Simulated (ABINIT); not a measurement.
CsCdF3 (Pm-3m), treated twice.

Symmetry: Pm-3m, No. 221, cubic system. Conventional cell: a = 4.487 Å, b = 4.487 Å, c = 4.487 Å, α = 90.00°, β = 90.00°, γ = 90.00°. Cs has 12 F at 3.17 Å nearest. Nearest to Cd lie 6 F at 2.24 Å. Nearest to F lie 2 Cd at 2.24 Å and 4 Cs at 3.17 Å. Farther neighbours and most contacts between anions are not listed.

```xyz
5
Lattice="4.4868 0.0000 0.0000 0.0000 4.4868 0.0000 0.0000 0.0000 4.4868" Properties=species:S:1:pos:R:3 pbc="T T T"
Cs    0.0000    0.0000    0.0000
Cd    2.2434    2.2434    2.2434
F     0.0000    2.2434    2.2434
F     2.2434    0.0000    2.2434
F     2.2434    2.2434    0.0000
```

The cell and positions are those that the Materials Project relaxed with its own functionals (PBE, PBE+U or r2SCAN), kept fixed. Spin-orbit coupling is left out unless a run names it.

The first (ABINIT, G0W0 on LDA, norm-conserving files, 2×2×2 mesh, 84 bands, screening to 106.1 eV, Godby-Needs plasmon pole) moved the gap on the mesh from 3.08 eV to 6.33 eV.

Q: What gap does the second give (ABINIT, evGW0 on LDA, norm-conserving files, 2×2×2 mesh, 84 bands, screening to 106.1 eV, Godby-Needs plasmon pole, carried to self-consistency)?

6.82 eV, that is +0.49 eV from the first. Updating the levels in G widens the gap a little.

The 2×2×2 mesh is coarse for this cell, which bears on the long-range parts of exchange and screening.

This is the ideal cubic cell; many perovskites, halides above all, are cubic only on average, and local tilts or off-centring can widen the gap.

Measured cost of this study's runs, whether or not they are used above (ABINIT, LDA, CsCdF3, 5 atoms, cutoff 47 Ha), all on 8 MPI ranks of Arm Neoverse V2, shared host:

| run | k-mesh | bands | screening cutoff | frequencies | runs | wall time |
| --- | --- | --- | --- | --- | --- | --- |
| SCF | 6×6×6 | – | – | – | 1 | 54 s |
| states at fixed density | 2×2×2 | 92 | – | – | 1 | 42 s |
| screening | 2×2×2 | 84 | 3.9 Ha | plasmon pole | 1 | 11 s |
| G0W0 self-energy | 2×2×2 | 84 | 3.9 Ha | plasmon pole | 1 | 5 s |
| evGW0 self-energy, one cycle | 2×2×2 | 84 | 3.9 Ha | plasmon pole | 3 | 31 s each |

Each time is that of one step. Some steps read the files of earlier runs, which need not all be listed here.

[Paths, hosts, dates, memory and timing lines, banners, echoed tables and standing remarks are left out of the program output.]

[Logs are printed without paths, hosts, clocks, repeated set-up lines and the standing remarks that a program may print on its own settings, such as how far it seeks lower states.]

[Runs of the session that timed out or met a known fault of the program may be left out.]

[Hosts, paths, dates, database ids (printed as entryN), source tags and the programs' standing remarks are cut or masked in the printed files.]

[G0W0 gaps are taken among the corrected bands and points alone; a level outside them can change the order at an edge.]

[Where the unnamed code stands beside ABINIT at settings called matched, ABINIT's density can come from a denser mesh and the files from another edition; pairs whose starting gaps differed by over 0.03 eV were left out, so agreement reads better than it is.]
